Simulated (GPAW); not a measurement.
**RbBr (Pm-3m): G0W0 on several meshes in GPAW**

Wanted: mesh dependence and cost of G0W0 for RbBr (Pm-3m).

Calculated with GPAW 26.7.0; LDA and many-body steps on it, plane waves.

### 1. The starting structure

The structure is cubic, space group Pm-3m (No. 221). The conventional cell has a = 4.126 Å, b = 4.126 Å, c = 4.126 Å, α = 90.00°, β = 90.00°, γ = 90.00°. Nearest to Rb lie 8 Br at 3.57 Å. Br has 8 Rb at 3.57 Å nearest. Farther neighbours and most contacts between anions are not listed.

Coordinates:

```
Rb Br
1.0
     4.12608    0.00000    0.00000
     0.00000    4.12608    0.00000
     0.00000    0.00000    4.12608
Rb Br
1 1
Direct
  0.00000 0.00000 0.00000
  0.50000 0.50000 0.50000
```

The cell and positions are those that the Materials Project relaxed with its own functionals (PBE, PBE+U or r2SCAN), kept fixed. This is not the form that RbBr usually takes at ambient conditions.

### 2. Empty states on the mesh, 4×4×4 mesh, 461 bands

This step: GPAW 26.7.0; DFT, LDA, plane waves, PAW.

The sums over transitions need many empty states on a uniform mesh; this step solves for them.

run.py reads:

```python
import json
import numpy as np
from gpaw.mpi import world
from gpaw import GPAW

calc = GPAW('gs.gpw').fixed_density(kpts={'size': (4, 4, 4), 'gamma': True},
    parallel={'domain': 1, 'band': 1},
    txt='nscf.txt')
calc.diagonalize_full_hamiltonian(nbands=461)
calc.write('full.gpw', mode='all')
res = {}
kpts = calc.get_ibz_k_points()
res['kpts'] = kpts
res['eigenvalues'] = [calc.get_eigenvalues(kpt=k) for k in range(len(kpts))]
res['n_electrons'] = calc.get_number_of_electrons()

if world.rank == 0:
    with open('result.json', 'w') as f:
        json.dump(res, f, default=lambda x: x.tolist())
```

Launch:

```console
$ mpirun -n 4 gpaw python run.py
```

Numbers of over 12 decimals in the logs are rounded to 6 here.

The log of the run:

```text
Diagonalizing LCAO Hamiltonian
Converting LCAO to pw mode
convergence criteria:
- Maximum integral of absolute [eigenst]ate change: 4e-08 eV^2 / valence electron
maximum number of iterations: 100

SCF iterations
|iter     |     time |      energy | eigst |  dens |
|iter:   1|  |             | +1.37 |       |
|iter:   2|  |             | +0.20 |       |
|iter:   3|  |             | -0.89 |       |
[...]
|iter:   8|  |             | -6.37 |       |
|iter:   9|  |             | -7.27 |       |
|iter:  10|  |             | -7.76c|       |
SCF steps: 10
  __  _  _
 | _ |_)|_||  |
 |__||  | ||/\| - 26.7.0

Input parameters:
  mode=PW(ecut=450.000000),
  convergence={'density': 1e-06, 'bands': -3},
  gpts=array([21, 21, 21]),
  kpts=MonkhorstPack(size=(4, 4, 4), gamma=True),
  maxiter=100,
  nbands=15,
  occupations=Occupations(name='fermi-dirac', width=0.001, fixmagmom=False),
  parallel={'domain': 1, 'band': 1},
  xc=XC(name='LDA')
Matrix size: 1514x1514
# Writing to full.gpw (mode='all')
  [... matrices ...]

timing:  # [seconds]
  Total: 12.744  # ━━━━━━━━━━━━━━━━━━━━━━━━━━━━━━━━━━━━━━━━━━━━━━━━━━━━━━━━━━
```

Elapsed: 17 s, on 4 MPI ranks of Arm Neoverse V1, shared host; peak memory 1.4 GiB; 67 s of CPU time.

Numbers from this step:

```
gap                                                           : 3.678 eV
k of the valence top                                          : 0.5, 0.5, 0
k of the conduction bottom                                    : 0, 0, 0
least direct gap                                              : 3.837 eV
k points computed                                             : 10
lowest point of the top converged band, above the valence top : 189.7597 eV
```

On this mesh the gap is 3.678 eV.

### 3. 4×4×4

Now the one-shot GW correction: screening in the RPA, then the self-energy of the levels asked for.

This step: G0W0 on LDA, plane waves, PAW.

run.py reads:

```python
import json
import numpy as np
from gpaw.mpi import world
from gpaw.response.g0w0 import G0W0

gw = G0W0('full.gpw',
    filename='gw',
    kpts=[0, 7],
    bands=(6, 10),
    ecut=60,
    nbands=74,
    integrate_gamma='WS',
    ppa=True)
gw.calculate()
res = {mode: {k: v for k, v in r.items() if k != 'sigma_eskwn'}
       for mode, r in gw.all_results.items()}

if world.rank == 0:
    with open('result.json', 'w') as f:
        json.dump(res, f, default=lambda x: x.tolist())
```

Launch:

```console
$ mpirun -n 4 gpaw python run.py
```

The log of the run:

```text
Using integrator: PointIntegrator
FrequencyGridDescriptor(from 0.000+0.000j to 0.000+27.211j eV, 2 points)
Nonperiodic BCs:  [False False False]
Using integrator: PointIntegrator
FrequencyGridDescriptor(from 0.000+0.000j to 0.000+27.211j eV, 2 points)
Nonperiodic BCs:  [False False False]
  ___  _ _ _
 |   || | | |
 | | || | | |
 |__ ||_____|
 |___|

BZ k-points: Symmetries present (total): 48

  [... matrices ...]
64 k-points: 4 x 4 x 4 Monkhorst-Pack grid + [1/8,1/8,1/8]
10 k-points in the irreducible part of the Brillouin zone
       k-points in crystal coordinates                weights
   0:     0.00000000    0.00000000    0.00000000          1/64
   1:     0.25000000    0.00000000    0.00000000          6/64
   2:     0.25000000    0.25000000    0.00000000         12/64
   3:     0.25000000    0.25000000    0.25000000          8/64
   4:     0.50000000    0.00000000    0.00000000          3/64
   5:     0.50000000    0.25000000    0.00000000         12/64
   6:     0.50000000    0.25000000    0.25000000         12/64
   7:     0.50000000    0.50000000    0.00000000          3/64
   8:     0.50000000    0.50000000    0.25000000          6/64
   9:     0.50000000    0.50000000    0.50000000          1/64

Distributing spins, k-points and bands (1 x 2 x 4) over 4 processes
Number of blocks: 1

Quasi particle states:
k-points (IBZ indices): [0, 7]
Band range: (6, 10)
  [... matrices ...]
Computational parameters:
Plane wave cut-off: 60 eV
Number of bands: 74
Coulomb cutoff: None
Broadening: 0.1 eV

fxc modes: GW
Kernel: RPA
Using Godby-Needs plasmon-pole approximation:
  Fitting energy: i*E0, E0 = 1.000 Hartree
Summing all q:

Calculating screened Coulomb potential
No Coulomb truncation
FrequencyGridDescriptor(from 0.000+0.000j to 0.000+27.211j eV, 2 points)
Removing empty qpoint cache files...

Calculating chi0 body with:
    Ground state adapter containing:
    Number of spins: 1
    Number of kpoints: 64
    Number of irreducible kpoints: 10
    Number of completely occupied states: 8
    Number of partially occupied states: 8
    Occupied states memory: 1.130493 M / cpu

    Linear response parametrization:
    q_c: [0.0, 0.0, 0.0]
    Number of frequency points: 2
    Planewave cutoff: 60.0
    Number of bands: 74
    Number of planewaves: 81
    Broadening (eta): 1e-06
    comm.size: 4
    kncomm.size: 4
    blockcomm.size: 1

    Memory estimate of potentially large arrays:
        chi0_wGG: 0.200226 M / cpu
Integrating chi0 body.

Symmetries of q_c:
    Direct symmetries (Uq -> q): 48
    Indirect symmetries (TUq -> q): 0
In total 48 allowed symmetries.

  [... matrices ...]
10 groups of equivalent kpoints. 84.375% reduction.

Integral kind: response function
Integrating chi0 head and wings.

Symmetries of q_c:
    Direct symmetries (Uq -> q): 48
    Indirect symmetries (TUq -> q): 0
In total 48 allowed symmetries.

  [... matrices ...]
10 groups of equivalent kpoints. 84.375% reduction.

Integral kind: response function wings

Calculating chi0 body with:
    Ground state adapter containing:
    Number of spins: 1
    Number of kpoints: 64
    Number of irreducible kpoints: 10
    Number of completely occupied states: 8
    Number of partially occupied states: 8
    Occupied states memory: 1.130493 M / cpu

    Linear response parametrization:
[... the further q-points ...]

Results:
f:      Occupation numbers
eps:     KS-eigenvalues [eV]
vxc:     KS vxc [eV]
exx:     Exact exchange [eV]
sigma:   Self-energies [eV]
dsigma:  Self-energy derivatives
Z:       Renormalization factors
qp:      QP-energies [eV]

k-point 0 (0): (0.000, 0.000, 0.000)                GW
band       f     eps     vxc     exx   sigma  dsigma       Z      qp
                                                                   GW
   6   1.000   0.793 -15.922 -19.452   2.183  -0.225   0.817  -0.307
   7   1.000   0.793 -15.922 -19.452   2.183  -0.225   0.817  -0.307
   8   0.000   4.630  -9.734  -5.298  -3.047  -0.158   0.864   5.830
   9   0.000   6.270  -8.355  -3.809  -3.039  -0.158   0.864   7.572

k-point 1 (7): (0.500, 0.500, 0.000)                GW
band       f     eps     vxc     exx   sigma  dsigma       Z      qp
                                                                   GW
   6   1.000  -0.127 -14.884 -18.740   2.300  -0.237   0.808  -1.385
   7   1.000   0.952 -16.061 -19.559   2.176  -0.224   0.817  -0.128
   8   0.000   5.945  -8.598  -4.060  -3.089  -0.156   0.865   7.199
   9   0.000   6.911  -9.490  -4.752  -3.072  -0.161   0.861   8.347
```

Elapsed: 17 s, on 4 MPI ranks; peak memory 1 GiB; 69 s of CPU time.

This step gave:

* G0W0 gap on the points computed: 5.958 eV
* least direct G0W0 gap on the computed points: 6.137 eV
* Z at the valence top: 0.8170
* Z at the conduction bottom: 0.8636
* starting gap on the mesh: 3.678 eV
* k of the valence top: 0.5, 0.5, 0
* k of the conduction bottom: 0, 0, 0

The gap on the mesh goes from 3.68 eV to 5.96 eV, a correction of +2.28 eV.

### 4. Empty states on the mesh, 6×6×6 mesh, 84 bands

This step: DFT, LDA, plane waves, PAW.

run.py reads:

```python
import json
import numpy as np
from gpaw.mpi import world
from gpaw import GPAW

calc = GPAW('gs.gpw').fixed_density(kpts={'size': (6, 6, 6), 'gamma': True},
    nbands=98,
    convergence={'bands': 84},
    txt='nscf.txt')
calc.write('full.gpw', mode='all')
res = {}
kpts = calc.get_ibz_k_points()
res['kpts'] = kpts
res['eigenvalues'] = [calc.get_eigenvalues(kpt=k) for k in range(len(kpts))]
res['n_electrons'] = calc.get_number_of_electrons()

if world.rank == 0:
    with open('result.json', 'w') as f:
        json.dump(res, f, default=lambda x: x.tolist())
```

Launch:

```console
$ mpirun -n 4 gpaw python run.py
```

The log of the run:

```text
Diagonalizing LCAO Hamiltonian
Converting LCAO to pw mode
convergence criteria:
- Maximum integral of absolute [eigenst]ate change: 4e-08 eV^2 / valence electron
maximum number of iterations: 100

SCF iterations
|iter     |     time |      energy | eigst |  dens |
|iter:   1|  |             | +4.14 |       |
|iter:   2|  |             | +2.92 |       |
|iter:   3|  |             | +1.75 |       |
[...]
|iter:  10|  |             | -6.24 |       |
|iter:  11|  |             | -6.97 |       |
|iter:  12|  |             | -7.49c|       |
SCF steps: 12
  __  _  _
 | _ |_)|_||  |
 |__||  | ||/\| - 26.7.0

Input parameters:
  mode=PW(ecut=450.000000),
  convergence={'bands': 84},
  gpts=array([21, 21, 21]),
  kpts=MonkhorstPack(size=(6, 6, 6), gamma=True),
  maxiter=100,
  nbands=98,
  occupations=Occupations(name='fermi-dirac', width=0.001, fixmagmom=False),
  parallel={},
  xc=XC(name='LDA')
# Writing to full.gpw (mode='all')
  [... matrices ...]

timing:  # [seconds]
  Total: 0.041  # ━━━━━━━━━━━━━━━━━━━━━━━━━━━━━━━━━━━━━━━━━━━━━━━━━━━━━━━━━━━
```

Run time: 19 s. Hardware: 4 MPI ranks; peak memory 0.69 GiB.

This step gave:

- gap: 3.678 eV
- k of the valence top: 0.5, 0.5, 0
- k of the conduction bottom: 0, 0, 0
- least direct gap: 3.837 eV
- k points computed: 20
- lowest point of the top converged band, above the valence top: 55.3186 eV

On this mesh the gap is 3.678 eV.

### 5. 6×6×6

This step: G0W0 on LDA, plane waves, PAW.

run.py reads:

```python
import json
import numpy as np
from gpaw.mpi import world
from gpaw.response.g0w0 import G0W0

gw = G0W0('full.gpw',
    filename='gw',
    kpts=[0, 16],
    bands=(6, 10),
    ecut=60,
    nbands=74,
    integrate_gamma='WS',
    ppa=True)
gw.calculate()
res = {mode: {k: v for k, v in r.items() if k != 'sigma_eskwn'}
       for mode, r in gw.all_results.items()}

if world.rank == 0:
    with open('result.json', 'w') as f:
        json.dump(res, f, default=lambda x: x.tolist())
```

Launch:

```console
$ mpirun -n 4 gpaw python run.py
```

The log of the run:

```text
Using integrator: PointIntegrator
FrequencyGridDescriptor(from 0.000+0.000j to 0.000+27.211j eV, 2 points)
Nonperiodic BCs:  [False False False]
Using integrator: PointIntegrator
FrequencyGridDescriptor(from 0.000+0.000j to 0.000+27.211j eV, 2 points)
Nonperiodic BCs:  [False False False]
  ___  _ _ _
 |   || | | |
 | | || | | |
 |__ ||_____|
 |___|

BZ k-points: Symmetries present (total): 48

  [... matrices ...]
216 k-points: 6 x 6 x 6 Monkhorst-Pack grid + [1/12,1/12,1/12]
20 k-points in the irreducible part of the Brillouin zone
       k-points in crystal coordinates                weights
   0:     0.00000000    0.00000000    0.00000000          1/216
   1:     0.16666667    0.00000000    0.00000000          6/216
   2:     0.16666667    0.16666667    0.00000000         12/216
[...]
9:     0.33333333    0.33333333    0.33333333          8/216
          ...
  19:     0.50000000    0.50000000    0.50000000          1/216

Distributing spins, k-points and bands (1 x 2 x 4) over 4 processes
Number of blocks: 1

Quasi particle states:
k-points (IBZ indices): [0, 16]
Band range: (6, 10)
  [... matrices ...]
Computational parameters:
Plane wave cut-off: 60 eV
Number of bands: 74
Coulomb cutoff: None
Broadening: 0.1 eV

fxc modes: GW
Kernel: RPA
Using Godby-Needs plasmon-pole approximation:
  Fitting energy: i*E0, E0 = 1.000 Hartree
Summing all q:

Calculating screened Coulomb potential
No Coulomb truncation
FrequencyGridDescriptor(from 0.000+0.000j to 0.000+27.211j eV, 2 points)
Removing empty qpoint cache files...

Calculating chi0 body with:
    Ground state adapter containing:
    Number of spins: 1
    Number of kpoints: 216
    Number of irreducible kpoints: 20
    Number of completely occupied states: 8
[...]
q_c: [1.3877787807814457e-17, 1.3877787807814457e-17, 1.3877787807814457e-17]
    Number of frequency points: 2
    Planewave cutoff: 60.0
    Number of bands: 74
    Number of planewaves: 81
    Broadening (eta): 1e-06
    comm.size: 4
    kncomm.size: 4
    blockcomm.size: 1

    Memory estimate of potentially large arrays:
        chi0_wGG: 0.200226 M / cpu
Integrating chi0 body.

Symmetries of q_c:
    Direct symmetries (Uq -> q): 48
    Indirect symmetries (TUq -> q): 0
In total 48 allowed symmetries.

  [... matrices ...]
20 groups of equivalent kpoints. 90.740741% reduction.

Integral kind: response function
Integrating chi0 head and wings.

Symmetries of q_c:
    Direct symmetries (Uq -> q): 48
    Indirect symmetries (TUq -> q): 0
In total 48 allowed symmetries.

  [... matrices ...]
20 groups of equivalent kpoints. 90.740741% reduction.

Integral kind: response function wings

Calculating chi0 body with:
    Ground state adapter containing:
    Number of spins: 1
    Number of kpoints: 216
    Number of irreducible kpoints: 20
    Number of completely occupied states: 8
    Number of partially occupied states: 8
[... the further q-points ...]

Results:
f:      Occupation numbers
eps:     KS-eigenvalues [eV]
vxc:     KS vxc [eV]
exx:     Exact exchange [eV]
sigma:   Self-energies [eV]
dsigma:  Self-energy derivatives
Z:       Renormalization factors
qp:      QP-energies [eV]

k-point 0 (0): (0.000, 0.000, 0.000)                GW
band       f     eps     vxc     exx   sigma  dsigma       Z      qp
                                                                   GW
   6   1.000   0.793 -15.922 -19.432   2.176  -0.227   0.815  -0.295
   7   1.000   0.793 -15.922 -19.432   2.176  -0.227   0.815  -0.295
   8   0.000   4.630  -9.734  -5.328  -3.025  -0.157   0.864   5.823
[...]
k-point 1 (16): (0.500, 0.500, 0.000)                GW
band       f     eps     vxc     exx   sigma  dsigma       Z      qp
                                                                   GW
[...]
8   0.000   5.945  -8.598  -4.063  -3.084  -0.156   0.865   7.201
   9   0.000   6.911  -9.490  -4.761  -3.064  -0.160   0.862   8.346
```

Run time: 68 s. Hardware: 4 MPI ranks; peak memory 1.3 GiB.

Numbers from this step:

* G0W0 gap on the points computed: 5.940 eV
* least direct G0W0 gap on the computed points: 6.118 eV
* Z at the valence top: 0.8155
* Z at the conduction bottom: 0.8639
* starting gap on the mesh: 3.678 eV
* k of the valence top: 0.5, 0.5, 0
* k of the conduction bottom: 0, 0, 0

Against G0W0 in GPAW (4×4×4 mesh, 74 bands, screening to 60 eV, Godby-Needs plasmon pole), the gap moves by −0.018 eV.

### 6. The runs together

Times are wall times on 4 MPI ranks of Arm Neoverse V1, shared host, good to a factor of about two.

```
  run   mesh  bands  screening cutoff (eV)  DFT gap (eV)  gap on the mesh (eV)  direct (eV)  time
4×4×4  4×4×4     74                     60         3.678                 5.958        6.137  17 s
6×6×6  6×6×6     74                     60         3.678                 5.940        6.118  68 s
```

### 7. Outcome

```yaml
4x4x4: 5.958 eV
6x6x6: 5.940 eV
known_limits: not at the basis limit; no spin-orbit coupling; coarse k mesh
```

6×6×6: −0.018 eV against 4×4×4. Bands and cutoff are finite, so the gap is not at the basis limit. The miss can reach some tenths of an eV and take either sign; the mesh is an error of its own. These stock PAW sets were not made for GW; the filled d or f shell of Br lies in the frozen core, which bears on start and correction. In the G0W0 runs levels were corrected at 2 k points alone, so a gap called «on the mesh» is the least over those, and an edge elsewhere would be missed. The 4×4×4 mesh is coarse for this cell, which bears on the long-range parts of exchange and screening. The many-body steps are scalar-relativistic: spin-orbit coupling is not in them.

[Paths, hosts, dates, memory and timing lines, banners, echoed tables and standing remarks are left out of the program output.]

[Logs are printed without paths, hosts, clocks, repeated set-up lines and the standing remarks that a program may print on its own settings, such as how far it seeks lower states.]

[Runs of the session that timed out or met a known fault of the program may be left out.]

[Hosts, paths, dates, database ids (printed as entryN), source tags and the programs' standing remarks are cut or masked in the printed files.]
